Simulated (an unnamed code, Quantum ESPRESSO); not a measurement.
# Al: heat capacity C_V against temperature, fitted and tested on a withheld row

This is not the structure that Al takes at ambient pressure and room temperature (fcc); it is a model or a phase of other conditions.

System: Al, 2 Al in the cell, space group P6_3/mmc. Cell as run: a = 2.833, b = 2.833, c = 4.674 Å, angles 90.0, 90.0, 120.0°, 2 atoms.

Method: DFT PBEsol, scalar-relativistic, plane waves, PseudoDojo norm-conserving pseudopotentials (Quantum ESPRESSO 7.5). Settings shared by all rows: cutoff 40 Ry, 12×12×6 k-mesh, Methfessel-Paxton occupations, smearing width 0.02 Ry, 3×3×2 q-mesh, acoustic sum rule “crystal”, DOS mesh 18×18×10. λ is 0.43 by Gaussian broadening on the dense mesh and 0.47 by the unnamed code's sums without a broadening; neither is converged in the meshes. These are harmonic frequencies at zero temperature: anharmonic shifts and linewidths and thermal expansion are left out. The q mesh stands for a supercell only 8.5 Å across, so branches between the solved wavevectors are rough. The structure comes from a database and need not be the phase that is stable at ambient conditions.

Harmonic thermodynamic functions per atom, summed over the density of states scaled to three modes an atom; melting is ignored.

Computed values, one withheld:

| temperature (K) | heat capacity C_V (J/mol-atom/K) |
| --- | --- |
| 0 | 0.00 |
| 50 | 3.91 |
| 100 | 12.81 |
| 200 | 20.57 |
| 300 | 22.83 |
| 400 | 23.72 |
| 500 | 24.15 |
| 600 | 24.39 |
| 700 | ? |
| 800 | 24.63 |
| 900 | 24.69 |
| 1000 | 24.74 |

Fit the rows given and predict the heat capacity C_V at temperature = 700 K.

**Law.** At high temperature the harmonic heat capacity approaches 3R as C_V = 3R (1 − Θ²/20T² + b/T⁴), a parabola in 1/T², with Θ the second-moment Debye temperature. Only rows above 0.85 × 3R are used. In symbols, C_V = c0 + c1 w + c2 w², w = 10⁴/T², with heat capacity C_V in J/mol-atom/K.

**Fit.** Least squares on 7 rows gives c0 = 24.9406, c1 = -20.1806 and c2 = 10.6524.

| temperature (K) | w | computed | fit | computed − fit |
| --- | --- | --- | --- | --- |
| 300 | 0.11111 | 22.83 | 22.830 | 0.000 |
| 400 | 0.0625 | 23.72 | 23.721 | -0.001 |
| 500 | 0.04 | 24.15 | 24.150 | 0.000 |
| 600 | 0.027778 | 24.39 | 24.388 | 0.002 |
| 800 | 0.015625 | 24.63 | 24.628 | 0.002 |
| 900 | 0.012346 | 24.69 | 24.693 | -0.003 |
| 1000 | 0.01 | 24.74 | 24.740 | 0.000 |

The intercept, 24.94, stands against 3R = 24.94 J/(mol K). From the linear term, Θ = √(−20 × 10⁴ c1 / c0) = 402 K.

**Prediction.** At temperature = 700 K, w = 0.020408, so the law predicts 24.533 J/mol-atom/K. The computed value is 24.53 J/mol-atom/K, within one unit of its last digit of the prediction. The row lies between fitted rows, so this is an interpolation. The miss is of the size of the rounding of the printed values.

Wall times in the study that this comes from, which may hold more runs than are used here (PBEsol, Al, 2 atoms, k-mesh 12×12×6, cutoff 40 Ry, q-mesh 3×3×2), on shared hosts:

| program | run | hardware | wall time |
| --- | --- | --- | --- |
| Quantum ESPRESSO's ph.x | phonons by linear response | 4 MPI ranks of Arm Neoverse V1 | 4.5 min |
| Quantum ESPRESSO's matdyn.x | phonon density of states, Eliashberg function | 1 thread of Arm Neoverse V1 | 15 s |

Each time is that of one step. Some steps read the files of earlier runs, which need not all be listed here.

[Hosts, paths, dates, database ids (printed as entryN), source tags and the programs' standing remarks are cut or masked in the printed files.]
